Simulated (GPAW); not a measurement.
**RuPbO3: optical spectrum from first principles**

Aim: the dielectric function of RuPbO3, and the optical constants that follow from it.

Main program and level: GPAW 26.7.0; DFT, RPBE, plane-wave PAW (GPAW data sets), scalar-relativistic, RPA, optical limit.

### 1. Starting point

It takes space group Pm-3m (No. 221, cubic). Conventional cell: a = 4.000 Å, b = 4.000 Å, c = 4.000 Å, α = 90.00°, β = 90.00°, γ = 90.00°. Pb has 12 O at 2.83 Å nearest. Nearest to Ru lie 6 O at 2.00 Å. O has 2 Ru at 2.00 Å nearest. Farther neighbours and most contacts between anions are not listed.

Coordinates:

```cif
data_structure
_symmetry_space_group_name_H-M 'P 1'
_symmetry_Int_Tables_number 1
_cell_length_a 4.0001
_cell_length_b 4.0001
_cell_length_c 4.0001
_cell_angle_alpha 90.000
_cell_angle_beta 90.000
_cell_angle_gamma 90.000
_cell_volume 64.01
loop_
_atom_site_label
_atom_site_type_symbol
_atom_site_fract_x
_atom_site_fract_y
_atom_site_fract_z
_atom_site_occupancy
Pb1 Pb 0.50000 0.50000 0.50000 1
Ru2 Ru 0.00000 0.00000 0.00000 1
O3 O 0.50000 0.00000 0.00000 1
O4 O 0.00000 0.50000 0.00000 1
O5 O 0.00000 0.00000 0.50000 1
```

### 2. Ground state

First the ground state: is it a metal or has it a gap?

This step: DFT, RPBE, plane-wave PAW (GPAW data sets), scalar-relativistic, ground state (GPAW 26.7.0).

File gs.py:

```python
from ase import Atoms
from ase.dft.bandgap import bandgap
from gpaw import GPAW, PW, FermiDirac

atoms = Atoms(['Pb', 'Ru', 'O', 'O', 'O'],
              cell=[[4.000143000000, 0.000000000000, 0.000000000000],
                    [0.000000000000, 4.000143000000, 0.000000000000],
                    [0.000000000000, 0.000000000000, 4.000143000000]],
              scaled_positions=[[0.500000000000, 0.500000000000, 0.500000000000],
                                [0.000000000000, 0.000000000000, 0.000000000000],
                                [0.500000000000, 0.000000000000, 0.000000000000],
                                [0.000000000000, 0.500000000000, 0.000000000000],
                                [0.000000000000, 0.000000000000, 0.500000000000]],
              pbc=[True, True, True])
atoms.calc = GPAW(mode=PW(450), xc='RPBE', kpts={'size': (6, 6, 6), 'gamma': True},
                  occupations=FermiDirac(0.05), maxiter=150, txt='gs.txt')
print('energy (eV)', atoms.get_potential_energy())
print('Fermi level (eV)', atoms.calc.get_fermi_level())
print('valence electrons', atoms.calc.get_number_of_electrons())
print('gap (eV)', bandgap(atoms.calc, output=None)[0])
print('direct gap (eV)', bandgap(atoms.calc, direct=True, output=None)[0])
atoms.calc.write('gs.gpw')
```

Launch:

```sh
$ OMP_NUM_THREADS=1 python gs.py
```

Numbers of over 12 decimals in the logs are rounded to 6 here.

The log of the run:

```text
__  _  _
 | _ |_)|_||  |
 |__||  | ||/\| - 26.7.0

Versions:
  Python: 3.12.14
  ASE:    3.29.0
  Numpy:  2.5.5
  Scipy:  1.18.1
  Libxc:  7.0.0

Input parameters:
  mode=PW(ecut=450.000000),
  kpts=MonkhorstPack(size=(6, 6, 6), gamma=True),
  maxiter=150,
  occupations=Occupations(name='fermi-dirac', width=0.05, fixmagmom=False),
  xc=XC(name='RPBE')

Diagonalizing LCAO Hamiltonian
Converting LCAO to pw mode
   .---------.
  /|         |
 * |         |
 | |   Pb    |
 | |         |
 O .---------.
 |/         /
 Ru---O----*

Atoms  # Å, Bohr magnetons
|   | symbol |        x |        y |        z |    initial magnetic moments |
| 0 |     Pb | 2.000071 | 2.000071 | 2.000071 | ( 0.0000,  0.0000,  0.0000) |
| 1 |     Ru | 0.000000 | 0.000000 | 0.000000 | ( 0.0000,  0.0000,  0.0000) |
| 2 |      O | 2.000071 | 0.000000 | 0.000000 | ( 0.0000,  0.0000,  0.0000) |
| 3 |      O | 0.000000 | 2.000071 | 0.000000 | ( 0.0000,  0.0000,  0.0000) |
| 4 |      O | 0.000000 | 0.000000 | 2.000071 | ( 0.0000,  0.0000,  0.0000) |

Unit cell  # Å
| periodic |        x |        y |        z |  lengths |    angles |
|      yes | 4.000143 | 0.000000 | 0.000000 | 4.000143 | 90.000000 |
|      yes | 0.000000 | 4.000143 | 0.000000 | 4.000143 | 90.000000 |
|      yes | 0.000000 | 0.000000 | 4.000143 | 4.000143 | 90.000000 |

Number of symmetries: 48
Symmetry operations  # r_c * U_cc + t_c -> r_c
|    | kind |            matrix            |
|  0 |  E   |  1, 0, 0,  0, 1, 0,  0, 0, 1 |
|  1 |  σ   |  1, 0, 0,  0, 1, 0,  0, 0,-1 |
|  2 |  σ   |  1, 0, 0,  0, 0, 1,  0, 1, 0 |
|  3 |  C4  |  1, 0, 0,  0, 0, 1,  0,-1, 0 |
|  4 |  C4  |  1, 0, 0,  0, 0,-1,  0, 1, 0 |
|  5 |  σ   |  1, 0, 0,  0, 0,-1,  0,-1, 0 |
|  6 |  σ   |  1, 0, 0,  0,-1, 0,  0, 0, 1 |
|  7 |  C2  |  1, 0, 0,  0,-1, 0,  0, 0,-1 |
|  8 |  σ   |  0, 1, 0,  1, 0, 0,  0, 0, 1 |
|  9 |  C2  |  0, 1, 0,  1, 0, 0,  0, 0,-1 |
| 10 |  C3  |  0, 1, 0,  0, 0, 1,  1, 0, 0 |
| 11 |  S6  |  0, 1, 0,  0, 0, 1, -1, 0, 0 |
| 12 |  S6  |  0, 1, 0,  0, 0,-1,  1, 0, 0 |
| 13 |  C3  |  0, 1, 0,  0, 0,-1, -1, 0, 0 |
| 14 |  C4  |  0, 1, 0, -1, 0, 0,  0, 0, 1 |
| 15 |  S4  |  0, 1, 0, -1, 0, 0,  0, 0,-1 |
| 16 |  C3  |  0, 0, 1,  1, 0, 0,  0, 1, 0 |
| 17 |  S6  |  0, 0, 1,  1, 0, 0,  0,-1, 0 |
| 18 |  σ   |  0, 0, 1,  0, 1, 0,  1, 0, 0 |
| 19 |  C4  |  0, 0, 1,  0, 1, 0, -1, 0, 0 |
| 20 |  C2  |  0, 0, 1,  0,-1, 0,  1, 0, 0 |
| 21 |  S4  |  0, 0, 1,  0,-1, 0, -1, 0, 0 |
| 22 |  S6  |  0, 0, 1, -1, 0, 0,  0, 1, 0 |
| 23 |  C3  |  0, 0, 1, -1, 0, 0,  0,-1, 0 |
| 24 |  S6  |  0, 0,-1,  1, 0, 0,  0, 1, 0 |
| 25 |  C3  |  0, 0,-1,  1, 0, 0,  0,-1, 0 |
| 26 |  C4  |  0, 0,-1,  0, 1, 0,  1, 0, 0 |
| 27 |  σ   |  0, 0,-1,  0, 1, 0, -1, 0, 0 |
| 28 |  S4  |  0, 0,-1,  0,-1, 0,  1, 0, 0 |
| 29 |  C2  |  0, 0,-1,  0,-1, 0, -1, 0, 0 |
| 30 |  C3  |  0, 0,-1, -1, 0, 0,  0, 1, 0 |
| 31 |  S6  |  0, 0,-1, -1, 0, 0,  0,-1, 0 |
| 32 |  C4  |  0,-1, 0,  1, 0, 0,  0, 0, 1 |
| 33 |  S4  |  0,-1, 0,  1, 0, 0,  0, 0,-1 |
| 34 |  S6  |  0,-1, 0,  0, 0, 1,  1, 0, 0 |
| 35 |  C3  |  0,-1, 0,  0, 0, 1, -1, 0, 0 |
| 36 |  C3  |  0,-1, 0,  0, 0,-1,  1, 0, 0 |
| 37 |  S6  |  0,-1, 0,  0, 0,-1, -1, 0, 0 |
| 38 |  σ   |  0,-1, 0, -1, 0, 0,  0, 0, 1 |
| 39 |  C2  |  0,-1, 0, -1, 0, 0,  0, 0,-1 |
| 40 |  σ   | -1, 0, 0,  0, 1, 0,  0, 0, 1 |
| 41 |  C2  | -1, 0, 0,  0, 1, 0,  0, 0,-1 |
| 42 |  C2  | -1, 0, 0,  0, 0, 1,  0, 1, 0 |
| 43 |  S4  | -1, 0, 0,  0, 0, 1,  0,-1, 0 |
| 44 |  S4  | -1, 0, 0,  0, 0,-1,  0, 1, 0 |
| 45 |  C2  | -1, 0, 0,  0, 0,-1,  0,-1, 0 |
| 46 |  C2  | -1, 0, 0,  0,-1, 0,  0, 0, 1 |
| 47 |  i   | -1, 0, 0,  0,-1, 0,  0, 0,-1 |

BZ-sampling:
  Number of BZ points: 216
  Number of IBZ points: 20

  Monkhorst-Pack size: [6, 6, 6]
  Monkhorst-Pack shift: [0.083333, 0.083333, 0.083333]

K-points  # in reciprocal-cell coordinates
|     |                                coordinates |     weight |
|   0 | (  0.00000000,   0.00000000,   0.00000000) | 0.00462963 |
|   1 | (  0.16666667,   0.00000000,   0.00000000) | 0.02777778 |
|   2 | (  0.16666667,   0.16666667,   0.00000000) | 0.05555556 |
|   3 | (  0.16666667,   0.16666667,   0.16666667) | 0.03703704 |
|   4 | (  0.33333333,   0.00000000,   0.00000000) | 0.02777778 |
|   5 | (  0.33333333,   0.16666667,   0.00000000) | 0.11111111 |
|   6 | (  0.33333333,   0.16666667,   0.16666667) | 0.11111111 |
|   7 | (  0.33333333,   0.33333333,   0.00000000) | 0.05555556 |
|   8 | (  0.33333333,   0.33333333,   0.16666667) | 0.11111111 |
|   9 | (  0.33333333,   0.33333333,   0.33333333) | 0.03703704 |
| ... |                                            |            |
|  19 | (  0.50000000,   0.50000000,   0.50000000) | 0.00462963 |

Plane wave coefficients: 1409
Cutoff: 450.000000 eV

Spin-components: 1 (collinear spins)
Bands:           33
Projectors:      27
Spin-degeneracy: 2
Datatype:        complex128

Parallelization:
  kpt:    1
  domain: 1
  band:   1

Density:
  Valence electrons: 48.0
  Components: 1
  Grid points: [20 20 20]
  Charge: 0.0  # |e|

Potential:
  Grid points: [20 20 20]

species:
  Pb:
    name:    Lead
    id:
    Z:       82.0
    valence: 14
    core:    68
    charge:  0.0  # [|e|]
    compensation charges:
      type: gauss
      rc: 0.38  # [Å]
      lmax: 2
    cutoffs:
      filter: 2.36  # [Å]
      core: 2.43  # [Å]
    projectors
    | kind |    occ | energy [eV] | rcut [Å] |
    |   6s |  2.000 |     -11.900 |    1.259 |
    |   6p |  2.000 |      -3.434 |    1.275 |
    |   5d | 10.000 |     -21.207 |    1.217 |
    |    s |        |      15.312 |    1.259 |
    |    p |        |      23.777 |    1.275 |
    |    d |        |       6.004 |    1.217 |

    Using partial waves for Pb as LCAO basis

  Ru:
    name:    Ruthenium
    id:
    Z:       44.0
    valence: 16
    core:    28
    charge:  0.0  # [|e|]
    compensation charges:
      type: gauss
      rc: 0.39  # [Å]
      lmax: 2
    cutoffs:
      filter: 2.16  # [Å]
      core: 1.30  # [Å]
    projectors
    | kind |    occ | energy [eV] | rcut [Å] |
    |   4s |  2.000 |     -76.255 |    1.281 |
    |   5s |  1.000 |      -4.126 |    1.281 |
    |   4p |  6.000 |     -46.371 |    1.286 |
    |   5p |  0.000 |      -0.913 |    1.286 |
    |   4d |  7.000 |      -5.146 |    1.254 |
    |    d |        |      22.066 |    1.254 |

    Using partial waves for Ru as LCAO basis

  O:
    name:    Oxygen
    id:
    Z:       8.0
    valence: 6
    core:    2
    charge:  0.0  # [|e|]
    compensation charges:
      type: gauss
      rc: 0.21  # [Å]
      lmax: 2
    cutoffs:
      filter: 1.17  # [Å]
      core: 0.83  # [Å]
    projectors
    | kind |    occ | energy [eV] | rcut [Å] |
    |   2s |  2.000 |     -24.041 |    0.688 |
    |   2p |  4.000 |      -8.984 |    0.598 |
    |    s |        |       3.170 |    0.688 |
    |    p |        |      18.228 |    0.598 |
    |    d |        |       0.000 |    0.619 |

    Using partial waves for O as LCAO basis

Reference energy: -696672.024842  # eV

eigensolver:
  PPCG
  Converge bands: occupied
  niter=2

density mixing:
  MSR1-Mixer
  Pratt-step length: 0.05
  Maximum mixing coefficient: 0.75
  Old densities: 10
  SVD Regularization: 0.005
  Good broyden scale: 1.0
  Trust region scale: 1.0
  Backstep threshold: 4.0
  History deletion threshold: 6.0
  Fourier metric: weight=20.0, sigma=0.015

occupation numbers:
  Fermi-Dirac:
    width: 0.0500  # eV

poisson solver:
  ecut: 3600.000000  # eV

xc functional:
  name: RPBE with 2 nearest neighbor stencil

convergence criteria:
- Maximum [total energy] change in last 3 cyles: 0.0005 eV / valence electron
- Maximum integral of absolute [dens]ity change: 0.0001 electrons / valence electron
- Maximum integral of absolute [eigenst]ate change: 4e-08 eV^2 / valence electron
maximum number of iterations: 150

SCF iterations
|iter     |      energy | eigst |  dens |
|iter:   1||  -34.824223 | -0.01 |       |
|iter:   2||  -32.546369 | -1.29 | -0.91 |
|iter:   3||  -28.558344 | -0.46 | -0.98 |
|iter:   4||  -28.358510 | -1.83 | -1.51 |
|iter:   5||  -28.310356 | -2.68 | -1.67 |
|iter:   6||  -28.309631 | -3.65 | -2.07 |
|iter:   7||  -28.310103c| -4.92 | -2.86 |
|iter:   8||  -28.310231c| -5.63 | -3.25 |
|iter:   9||  -28.310230c| -7.04 | -4.13c|
|iter:  10||  -28.310230c| -8.10c| -4.68c|

Converged in 10 steps
SCF loop duration: 12.274 s (1.227 s/step)
Energy contributions relative to reference atoms: (reference = -696672.024842)

Energy contributions:
  Kinetic:          19.278149
  Coulomb:         -21.498793
  Zero:             -0.511147
  External:          0.000000
  Xc:              -25.556349
  Entropy:          -0.044178
  Spinorbit:         0.000000
  ----------------------------
  Free energy:     -28.332319
  Extrapolated:    -28.310230

dipole moment: (-36.621260, -36.621260, -36.621260)  # |e|*Ang

Fermi level: 8.597
Eigenvalues  # (at kpt = [0.000, 0.000, 0.000])
| band index |      eig [eV] | occ [0-2] |
|          0 |       -65.389 |     2.000 |
|        ... |               |           |
|         17 |         5.662 |     2.000 |
|         18 |         5.662 |     2.000 |
|         19 |         5.864 |     2.000 |
|         20 |         5.864 |     2.000 |
|         21 |         5.864 |     2.000 |
|         22 |         6.248 |     2.000 |
|         23 |         6.248 |     2.000 |
|         24 |         6.248 |     2.000 |
|         25 |         8.616 |     0.816 |
|         26 |         8.616 |     0.816 |
|         27 |        14.441 |     0.000 |
|         28 |        14.441 |     0.000 |
|         29 |        14.441 |     0.000 |
|         30 |        17.218 |     0.000 |
|         31 |        17.736 |     0.000 |
|         32 |        25.736 |     0.000 |

No gap
No difference between direct/indirect transitions

--- standard output ---
energy (eV) -28.310230
Fermi level (eV) 8.597072
valence electrons 48.0
gap (eV) 0.0
direct gap (eV) 0.0
```

The job ended after 15 s (1 thread of Arm Neoverse V2, shared host; peak memory 0.16 GiB).

This run has no spin polarisation, although Ru can carry a moment.

Read-outs, printed or worked out from the files:

| Item | Value |
| --- | --- |
| energy | -28.31 eV |
| Fermi energy | 8.597 eV |
| electrons | 48 |

There are states at the Fermi level within the smearing, so the occupations stay smeared and the carriers get a Drude term.

### 3. Bands for the response

The response needs many more empty bands than the density does.

This step: DFT, RPBE, plane-wave PAW (GPAW data sets), scalar-relativistic, bands at fixed density (GPAW 26.7.0).

File nscf.py:

```python
from ase.dft.bandgap import bandgap
from gpaw import GPAW, FermiDirac

calc = GPAW('gs.gpw').fixed_density(kpts={'size': (8, 8, 8), 'gamma': True}, nbands=53, convergence={'bands': 47},
                                    occupations=FermiDirac(0.05), txt='nscf.txt')
print('gap (eV)', bandgap(calc, output=None)[0])
print('direct gap (eV)', bandgap(calc, direct=True, output=None)[0])
print('top band over the Fermi level (eV)', min(calc.get_eigenvalues(kpt=k)[46] for k in range(len(calc.get_ibz_k_points()))) - calc.get_fermi_level())
calc.write('full.gpw', mode='all')
```

Launch:

```sh
$ OMP_NUM_THREADS=1 python nscf.py
```

The log of the run:

```text
Diagonalizing LCAO Hamiltonian
Converting LCAO to pw mode
convergence criteria:
- Maximum integral of absolute [eigenst]ate change: 4e-08 eV^2 / valence electron
maximum number of iterations: 150

SCF iterations
|iter     |      energy | eigst |  dens |
|iter:   1||             | +2.85 |       |
|iter:   2||             | +1.69 |       |
|iter:   3||             | +0.71 |       |
|iter:   4||             | -0.50 |       |
|iter:   5||             | -1.36 |       |
|iter:   6||             | -2.37 |       |
|iter:   7||             | -3.20 |       |
|iter:   8||             | -4.23 |       |
|iter:   9||             | -5.05 |       |
|iter:  10||             | -6.02 |       |
|iter:  11||             | -6.84 |       |
|iter:  12||             | -7.57c|       |
SCF steps: 12
  __  _  _
 | _ |_)|_||  |
 |__||  | ||/\| - 26.7.0

Versions:
  Python: 3.12.14
  ASE:    3.29.0
  Numpy:  2.5.5
  Scipy:  1.18.1
  Libxc:  7.0.0

Input parameters:
  mode=PW(ecut=450.000000),
  convergence={'bands': 47},
  gpts=array([20, 20, 20]),
  kpts=MonkhorstPack(size=(8, 8, 8), gamma=True),
  maxiter=150,
  nbands=53,
  occupations=Occupations(name='fermi-dirac', width=0.05, fixmagmom=False),
  parallel={},
  xc=XC(name='RPBE')

--- standard output ---
gap (eV) 0.0
direct gap (eV) 0.0
top band over the Fermi level (eV) 21.826779
```

The job ended after 38 s (1 thread; peak memory 0.21 GiB).

(Part 1 of 2 ends here.)

[Machine, clock and banner lines and Python warnings are left out of the logs.]

[Logs are printed without paths, hosts, clocks, repeated set-up lines and the standing remarks that a program may print on its own settings, such as how far it seeks lower states.]

[Hosts, paths, dates, database ids (printed as entryN), source tags and the programs' standing remarks are cut or masked in the printed files.]
